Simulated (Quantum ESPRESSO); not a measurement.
# Energy-loss spectra of KCl (Sylvite) at finite momentum

What would EELS show for KCl (Sylvite) at finite q?

Program: Quantum ESPRESSO 7.5. Level of theory: DFT, PBE, plane waves with norm-conserving potentials (PseudoDojo), scalar-relativistic, Liouville-Lanczos linear response at finite momentum transfer. Results are calculated unless marked as measured.

### Step 1. Starting point

It takes space group Fm-3m (No. 225, cubic). The conventional cell has a = 6.293 Å, b = 6.293 Å, c = 6.293 Å, α = 90.00°, β = 90.00°, γ = 90.00°. K has 6 Cl at 3.15 Å nearest. Nearest to Cl lie 6 K at 3.15 Å. Farther neighbours and most contacts between anions are not listed.

### Step 2. Ground state

First the ground state: is it a metal or has it a gap?

This step: DFT, PBE, plane waves with norm-conserving potentials (PseudoDojo), scalar-relativistic, ground state (Quantum ESPRESSO 7.5).

File scf.in:

```
&control
  calculation = 'scf'
  prefix = 'x'
  outdir = './tmp'
  pseudo_dir = './'
  verbosity = 'high'
/
&system
  ibrav = 0
  nat = 2
  ntyp = 2
  ecutwfc = 70
  occupations = 'smearing'
  smearing = 'fd'
  degauss = 0.003675
  nbnd = 12
/
&electrons
  conv_thr = 1e-09
  electron_maxstep = 100
/
ATOMIC_SPECIES
  K 1.0 K.upf
  Cl 1.0 Cl.upf
CELL_PARAMETERS angstrom
  0.000000000000 3.146470000000 3.146470000000
  3.146470000000 0.000000000000 3.146470000000
  3.146470000000 3.146470000000 0.000000000000
ATOMIC_POSITIONS crystal
  K 0.000000000000 0.000000000000 0.000000000000
  Cl 0.500000000000 0.500000000000 0.500000000000
K_POINTS automatic
  6 6 6 0 0 0
```

Command:

```console
$ mpirun -n 4 pw.x -nk 4 -in scf.in
```

What it wrote:

```text
for quantum simulation of materials; please cite

     using ibrav=0 with symmetry is DISCOURAGED, use correct ibrav instead

     G-vector sticks info
     --------------------
     sticks:   dense  smooth     PW     G-vecs:    dense   smooth      PW
     Sum        1369    1369    397                33319    33319    5161

     Using Slab Decomposition

     bravais-lattice index     =            0
     lattice parameter (alat)  =       8.4089  a.u.
[...]
hartree contribution      =      19.88441845 Ry
     xc contribution           =     -21.87526973 Ry
     ewald contribution        =     -61.66688004 Ry

     convergence has been achieved in   7 iterations

     XML data file, charge density, pseudopotentials, collected wavefunctions

                                        0.00s GPU  (     207 calls)

=------------------------------------------------------------------------------=
   JOB DONE.
=------------------------------------------------------------------------------=
[key lines of the parts left out:]
!    total energy              =     -93.19686620 Ry
the Fermi energy is     2.3368 ev
```

Elapsed: 4 s, on 4 MPI ranks of Arm Neoverse V2, shared host; peak memory 0.07 GiB; 16 s of CPU time.

Read-outs, printed or worked out from the files:

* total energy: -93.20 Ry
* gap on the k-mesh: 5.190 eV
* direct gap on the mesh: 5.190 eV

There is a gap, 5.19 eV on this mesh (points off the mesh can give less).

### Step 3. Ground state with the final occupations

With the gap or the metal settled, the ground state is repeated with the fitting occupations, and the later steps take its density.

scf.in, as its differences from that of step 2:

```diff
@@ -12,6 +12,3 @@
   ecutwfc = 70
-  occupations = 'smearing'
-  smearing = 'fd'
-  degauss = 0.003675
-  nbnd = 12
+  occupations = 'fixed'
 /
```

Command:

```console
$ mpirun -n 4 pw.x -nk 4 -in scf.in
```

What it wrote:

```text
[banner, memory and clock lines left out]

     using ibrav=0 with symmetry is DISCOURAGED, use correct ibrav instead

     G-vector sticks info

     bravais-lattice index     =            0
     lattice parameter (alat)  =       8.4089  a.u.
     unit-cell volume          =     420.4336 (a.u.)^3
     number of atoms/cell      =            2
     number of atomic types    =            2
     number of electrons       =        16.00
     number of Kohn-Sham states=            8
[...]
!    total energy              =     -93.19686620 Ry
     estimated scf accuracy    <          4.9E-10 Ry

     The total energy is the sum of the following terms:
     one-electron contribution =     -29.53919445 Ry
     hartree contribution      =      19.88449741 Ry
     xc contribution           =     -21.87528911 Ry
     ewald contribution        =     -61.66688004 Ry

     convergence has been achieved in   8 iterations

     XML data file, charge density, pseudopotentials, collected wavefunctions

                                        0.00s GPU  (     133 calls)
```

Elapsed: 3 s, on 4 MPI ranks; peak memory 0.07 GiB.

### Step 4. Loss function, RPA

At finite momentum transfer the loss function −Im 1/ε shows plasmons and single-particle transitions.

This step: DFT, PBE, plane waves with norm-conserving potentials (PseudoDojo), scalar-relativistic, Liouville-Lanczos linear response at finite momentum transfer (Quantum ESPRESSO 7.5).

File eels.in:

```
&lr_input
  prefix = 'x'
  outdir = './tmp'
  restart = .false.
/
&lr_control
  calculator = 'lanczos'
  itermax = 300
  q1 = 0.21246
  q2 = 0.0
  q3 = 0.0
  approximation = 'RPA_with_CLFE'
  pseudo_hermitian = .true.
/
```

File spectrum.in:

```
&lr_input
  prefix = 'x'
  outdir = './tmp'
  eels = .true.
  itermax0 = 300
  itermax = 20000
  extrapolation = 'osc'
  epsil = 0.02205
  units = 1
  start = 0.0
  end = 40
  increment = 0.08
/
```

Command:

```console
$ mpirun -n 4 turbo_eels.x -nk 4 -in eels.in
$ turbo_spectrum.x -in spectrum.in
```

What it wrote:

```text
[banner, memory and clock lines left out]

     IMPORTANT: XC functional enforced from input :
     Exchange-correlation= PBE
                           (   1   4   3   4   0   0   0)
     Any further DFT definition will be discarded

     G-vector sticks info

     I. Timrov, N. Vast, R. Gebauer, and S. Baroni,
     Electron energy loss and inelastic x-ray scattering cross sections
     from time-dependent density-functional perturbation theory
     Phys. Rev. B 88, 064301 (2013); ibid. 91, 139901 (2015).

     I. Timrov, N. Vast, R. Gebauer, and S. Baroni,
     to time-dependent density-functional perturbation theory
     Comp. Phys. Commun. 196, 460 (2015).

     O. Motornyi, N. Vast, I. Timrov, O. Baseggio, S. Baroni, and A. Dal Corso
     Electron energy loss spectroscopy of bulk gold with ultrasoft
     pseudopotentials and the Liouville-Lanczos method
     Phys. Rev. B  102, 035156 (2020).

     Using the RPA_with_CLFE approximation

     Transferred momentum: q = (   0.21246   0.00000   0.00000  ) in units 2*pi/a

     G-vector sticks info

     bravais-lattice index     =            0
     lattice parameter (alat)  =       8.4089  a.u.
     unit-cell volume          =     420.4336 (a.u.)^3
     number of atoms/cell      =            2
     number of atomic types    =            2
     number of electrons       =        16.00
     number of Kohn-Sham states=            8
     kinetic-energy cutoff     =      70.0000  Ry
     charge density cutoff     =     280.0000  Ry
     Exchange-correlation= PBE
                           (   1   4   3   4   0   0   0)

     celldm(1)=   8.408867  celldm(2)=   0.000000  celldm(3)=   0.000000
     celldm(4)=   0.000000  celldm(5)=   0.000000  celldm(6)=   0.000000

     crystal axes: (cart. coord. in units of alat)
               a(1) = (   0.000000   0.707107   0.707107 )
               a(2) = (   0.707107   0.000000   0.707107 )
               a(3) = (   0.707107   0.707107   0.000000 )

     reciprocal axes: (cart. coord. in units 2 pi/alat)
               b(1) = ( -0.707107  0.707107  0.707107 )
               b(2) = (  0.707107 -0.707107  0.707107 )
               b(3) = (  0.707107  0.707107 -0.707107 )

     ./K.upf
     Pseudo is Norm-conserving + core correction, Zval =  9.0
     Generated using ONCVPSP code by D. R. Hamann
     Using radial grid of 2222 points,  6 beta functions with:
                l(1) =   0
                l(2) =   0
                l(3) =   1
                l(4) =   1
                l(5) =   2
                l(6) =   2

     ./Cl.upf
     Pseudo is Norm-conserving + core correction, Zval =  7.0
     Generated using ONCVPSP code by D. R. Hamann
     Using radial grid of 1028 points,  6 beta functions with:
                l(1) =   0
                l(2) =   0
                l(3) =   1
                l(4) =   1
                l(5) =   2
                l(6) =   2

     atomic species   valence    mass     pseudopotential
     K                 9.00     1.00000     K ( 1.00)
     Cl                7.00     1.00000     Cl( 1.00)

     48 Sym. Ops., with inversion, found

   Cartesian axes

     site n.     atom                  positions (alat units)
         1        K      tau(   1) = (   0.0000000   0.0000000   0.0000000  )
         2        Cl     tau(   2) = (   0.7071068   0.7071068   0.7071068  )

     number of k points=    96
                       cart. coord. in units 2pi/alat
        k(    1) = (   0.0000000   0.0000000   0.0000000), wk =   0.0092593
        k(    2) = (   0.2124600   0.0000000   0.0000000), wk =   0.0000000
        k(    3) = (   0.1178511   0.1178511  -0.1178511), wk =   0.0370370
        k(    4) = (   0.3303111   0.1178511  -0.1178511), wk =   0.0000000
        k(    5) = (   0.2357023   0.2357023  -0.2357023), wk =   0.0370370
        k(    6) = (   0.4481623   0.2357023  -0.2357023), wk =   0.0000000
        k(    7) = (  -0.3535534  -0.3535534   0.3535534), wk =   0.0370370
        k(    8) = (  -0.1410934  -0.3535534   0.3535534), wk =   0.0000000
        k(    9) = (   0.2357023  -0.0000000   0.0000000), wk =   0.0092593
        k(   10) = (   0.4481623  -0.0000000   0.0000000), wk =   0.0000000
        k(   11) = (   0.3535534   0.1178511  -0.1178511), wk =   0.0370370
        k(   12) = (   0.5660134   0.1178511  -0.1178511), wk =   0.0000000
        k(   13) = (  -0.2357023  -0.4714045   0.4714045), wk =   0.0370370
        k(   14) = (  -0.0232423  -0.4714045   0.4714045), wk =   0.0000000
        k(   15) = (  -0.1178511  -0.3535534   0.3535534), wk =   0.0370370
        k(   16) = (   0.0946089  -0.3535534   0.3535534), wk =   0.0000000
[...]
Dense  grid:    33319 G-vectors     FFT dimensions: (  45,  45,  45)

     The potential is recalculated from file :

     Starting wfcs are    9 atomic wfcs

     Band Structure Calculation
     Davidson diagonalization with overlap

     ethr =  1.00E-11,  avg # of iterations = 15.8

     End of band structure calculation

          k = 0.0000 0.0000 0.0000 (  4111 PWs)   bands (ev):

   -26.2910 -11.2133  -9.7513  -9.7513  -9.7513   0.9045   0.9045   0.9045

          k = 0.2125 0.0000 0.0000 (  4152 PWs)   bands (ev):

   -26.2881 -11.2547  -9.7627  -9.7627  -9.6859   0.5504   0.8462   0.8462

          k = 0.1179 0.1179-0.1179 (  4155 PWs)   bands (ev):

   -26.2883 -11.2646  -9.7536  -9.7536  -9.6866   0.5912   0.8189   0.8189

          k = 0.3303 0.1179-0.1179 (  4152 PWs)   bands (ev):

   -26.2837 -11.3000  -9.7718  -9.7686  -9.6314   0.2259   0.6915   0.7348

          k = 0.2357 0.2357-0.2357 (  4164 PWs)   bands (ev):

   -26.2830 -11.3567  -9.7583  -9.7583  -9.5672   0.0753   0.6567   0.6567

          k = 0.4482 0.2357-0.2357 (  4158 PWs)   bands (ev):

   -26.2799 -11.3456  -9.7811  -9.7709  -9.5740  -0.0083   0.5428   0.6086

          k =-0.3536-0.3536 0.3536 (  4164 PWs)   bands (ev):

   -26.2803 -11.3987  -9.7606  -9.7606  -9.5114  -0.1473   0.5796   0.5796

          k =-0.1411-0.3536 0.3536 (  4166 PWs)   bands (ev):

   -26.2804 -11.3488  -9.7913  -9.7608  -9.5638   0.0060   0.5812   0.5884

          k = 0.2357-0.0000 0.0000 (  4148 PWs)   bands (ev):

   -26.2875 -11.2593  -9.7650  -9.7650  -9.6784   0.4951   0.8349   0.8349

          k = 0.4482-0.0000 0.0000 (  4136 PWs)   bands (ev):

   -26.2812 -11.2286  -9.7903  -9.7903  -9.7241   0.2027   0.7333   0.7333

          k = 0.3536 0.1179-0.1179 (  4145 PWs)   bands (ev):

   -26.2831 -11.2974  -9.7743  -9.7721  -9.6344   0.2016   0.6778   0.7251

          k = 0.5660 0.1179-0.1179 (  4153 PWs)   bands (ev):

   -26.2784 -11.2085  -9.8353  -9.7940  -9.7280   0.2185   0.5608   0.6598

          k =-0.2357-0.4714 0.4714 (  4168 PWs)   bands (ev):

[...]
s                        frac. trans.

      isym =  1     identity

 cryst.   s( 1) = (     1          0          0      )
                  (     0          1          0      )
                  (     0          0          1      )

 cart.    s( 1) = (  1.0000000 -0.0000000  0.0000000 )
                  ( -0.0000000  1.0000000  0.0000000 )
                  ( -0.0000000  0.0000000  1.0000000 )

 cryst.   s( 2) = (    -1          0          0      )
                  (    -1          0          1      )
                  (    -1          1          0      )

 cart.    s( 2) = (  1.0000000  0.0000000 -0.0000000 )
                  ( -0.0000000 -1.0000000 -0.0000000 )
                  ( -0.0000000 -0.0000000 -1.0000000 )

 cryst.   s( 3) = (     0         -1          1      )
                  (     0          0          1      )
                  (    -1          0          1      )

 cart.    s( 3) = (  1.0000000 -0.0000000 -0.0000000 )
                  ( -0.0000000 -0.0000000  1.0000000 )
                  ( -0.0000000 -1.0000000  0.0000000 )

 cryst.   s( 4) = (     0          1         -1      )
                  (    -1          1          0      )
                  (     0          1          0      )

 cart.    s( 4) = (  1.0000000  0.0000000  0.0000000 )
                  ( -0.0000000  0.0000000 -1.0000000 )
                  ( -0.0000000  1.0000000 -0.0000000 )

 cryst.   s( 5) = (     0         -1          1      )
[...]
cart.    s( 5) = (  1.0000000 -0.0000000 -0.0000000 )
[...]
cryst.   s( 6) = (     0          1         -1      )
[...]
cart.    s( 6) = (  1.0000000  0.0000000  0.0000000 )
[...]
cryst.   s( 7) = (    -1          0          0      )
                  (    -1          1          0      )
                  (    -1          0          1      )

 cart.    s( 7) = (  1.0000000 -0.0000000  0.0000000 )
                  ( -0.0000000 -0.0000000 -1.0000000 )
                  ( -0.0000000 -1.0000000 -0.0000000 )

 cryst.   s( 8) = (     1          0          0      )
                  (     0          0          1      )
                  (     0          1          0      )

 cart.    s( 8) = (  1.0000000  0.0000000 -0.0000000 )
                  ( -0.0000000  0.0000000  1.0000000 )
                  ( -0.0000000  1.0000000  0.0000000 )

     G cutoff =  501.5026  (  33319 G-vectors)     FFT grid: ( 45, 45, 45)
     number of k points=    96
                       cart. coord. in units 2pi/a_0
[...]
k(   89) = (  -0.3535534   0.5892557  -0.1178511), wk =   0.0740741
        k(   90) = (  -0.1410934   0.5892557  -0.1178511), wk =   0.0000000
        k(   91) = (   0.0000000  -0.2357023  -0.7071068), wk =   0.0370370
        k(   92) = (   0.2124600  -0.2357023  -0.7071068), wk =   0.0000000
        k(   93) = (   0.2357023   0.0000000  -0.7071068), wk =   0.0185185
        k(   94) = (   0.4481623   0.0000000  -0.7071068), wk =   0.0000000
        k(   95) = (  -0.2357023  -0.0000000   0.7071068), wk =   0.0185185
        k(   96) = (  -0.0232423  -0.0000000   0.7071068), wk =   0.0000000

     ./K.upf
     Pseudo is Norm-conserving + core correction, Zval =  9.0
     Generated using ONCVPSP code by D. R. Hamann
     Using radial grid of 2222 points,  6 beta functions with:
                l(1) =   0
                l(2) =   0
                l(3) =   1
                l(4) =   1
                l(5) =   2
                l(6) =   2

     ./Cl.upf
     Pseudo is Norm-conserving + core correction, Zval =  7.0
     Generated using ONCVPSP code by D. R. Hamann
     Using radial grid of 1028 points,  6 beta functions with:
                l(1) =   0
                l(2) =   0
                l(3) =   1
                l(4) =   1
                l(5) =   2
                l(6) =   2

     LANCZOS LINEAR-RESPONSE SPECTRUM CALCULATION

     Using the pseudo-Hermitian Lanczos algorithm

     Number of Lanczos iterations =    300

     Lanczos iteration:      1
     alpha(00000001)=  0.000000
     beta (00000001)=  0.426991
     gamma(00000001)=  0.426991
     z1=       1  0.000000000000000E+00  0.000000000000000E+00

     Lanczos iteration:      2
     alpha(00000002)=  0.000000
     beta (00000002)=  4.705333
     gamma(00000002)=  4.705333
     z1=       1  0.907461857229637E-01 -0.880225483214132E-17

     Lanczos iteration:      3
     alpha(00000003)=  0.000000
     beta (00000003)= 18.057013
     gamma(00000003)= 18.057013
     z1=       1  0.000000000000000E+00  0.000000000000000E+00

     Lanczos iteration:      4
     alpha(00000004)=  0.000000
     beta (00000004)= 33.548023
     gamma(00000004)= 33.548023
     z1=       1 -0.488435650995432E-01  0.301746975739564E-15

     Lanczos iteration:      5
     alpha(00000005)=  0.000000
     beta (00000005)= 40.564925
     gamma(00000005)= 40.564925
     z1=       1  0.000000000000000E+00  0.000000000000000E+00

     Lanczos iteration:      6
     alpha(00000006)=  0.000000
     beta (00000006)= 34.643904
     gamma(00000006)= 34.643904
     z1=       1  0.571914641417517E-01 -0.662776591785192E-15

     Lanczos iteration:      7
     alpha(00000007)=  0.000000
     beta (00000007)= 34.637186
     gamma(00000007)= 34.637186
     z1=       1  0.000000000000000E+00  0.000000000000000E+00

     Lanczos iteration:      8
     alpha(00000008)=  0.000000
     beta (00000008)= 37.349687
     gamma(00000008)= 37.349687
     z1=       1 -0.530379649037552E-01  0.100382681157214E-14

     Lanczos iteration:      9
     alpha(00000009)=  0.000000
     beta (00000009)= 34.899841
     gamma(00000009)= 34.899841
     z1=       1  0.000000000000000E+00  0.000000000000000E+00

     Lanczos iteration:     10
     alpha(00000010)=  0.000000
     beta (00000010)= 35.428831
     gamma(00000010)= 35.428831
     z1=       1  0.522460518410413E-01 -0.153973417059155E-14

[... 280 further cycles ...]
     Lanczos iteration:    291
     alpha(00000291)=  0.000000
     beta (00000291)= 35.701783
     gamma(00000291)= 35.701783
     z1=       1  0.000000000000000E+00  0.000000000000000E+00

     Lanczos iteration:    292
     alpha(00000292)=  0.000000
     beta (00000292)= 36.363469
     gamma(00000292)= 36.363469
     z1=       1 -0.371983767854631E-02 -0.205726713468890E-14

     Lanczos iteration:    293
     alpha(00000293)=  0.000000
     beta (00000293)= 35.531302
     gamma(00000293)= 35.531302
     z1=       1  0.000000000000000E+00  0.000000000000000E+00

     Lanczos iteration:    294
     alpha(00000294)=  0.000000
     beta (00000294)= 36.048746
     gamma(00000294)= 36.048746
     z1=       1  0.366644294788455E-02  0.288581487606898E-14

     Lanczos iteration:    295
     alpha(00000295)=  0.000000
     beta (00000295)= 35.762163
     gamma(00000295)= 35.762163
     z1=       1  0.000000000000000E+00  0.000000000000000E+00

     Lanczos iteration:    296
     alpha(00000296)=  0.000000
     beta (00000296)= 36.066008
     gamma(00000296)= 36.066008
     z1=       1 -0.363555423597805E-02 -0.370659239694802E-14

     Lanczos iteration:    297
     alpha(00000297)=  0.000000
     beta (00000297)= 35.791225
     gamma(00000297)= 35.791225
     z1=       1  0.000000000000000E+00  0.000000000000000E+00

     Lanczos iteration:    298
     alpha(00000298)=  0.000000
     beta (00000298)= 36.063693
     gamma(00000298)= 36.063693
     z1=       1  0.360808690416269E-02  0.451084450040620E-14

     Lanczos iteration:    299
     alpha(00000299)=  0.000000
     beta (00000299)= 35.696846
     gamma(00000299)= 35.696846
     z1=       1  0.000000000000000E+00  0.000000000000000E+00

     Lanczos iteration:    300
     alpha(00000300)=  0.000000
     beta (00000300)= 35.971261
     gamma(00000300)= 35.971261
     z1=       1 -0.358056171479759E-02 -0.529702224211217E-14
     End of Lanczos iterations

     Finished linear response calculation...

                                        0.00s GPU  (     150 calls)
                                        0.00s GPU  (    1800 calls)

     US routines

     EELS routines
                                        0.00s GPU  (     150 calls)
```

The job ended after 1.8 min (4 MPI ranks; peak memory 0.14 GiB).

Numbers from this step:

| Quantity | Value |
| --- | --- |
| f-sum rule violated by | 31.63 % |
| centre of weight of the strongest loss peak in the window | 25.13 eV |

(Part 1 of 2 ends here.)

[Machine, clock, banner and «Message from routine» lines are left out of the logs.]

[Logs are printed without paths, hosts, clocks, repeated set-up lines and the standing remarks that a program may print on its own settings, such as how far it seeks lower states.]

[Hosts, paths, dates, database ids (printed as entryN), source tags and the programs' standing remarks are cut or masked in the printed files.]
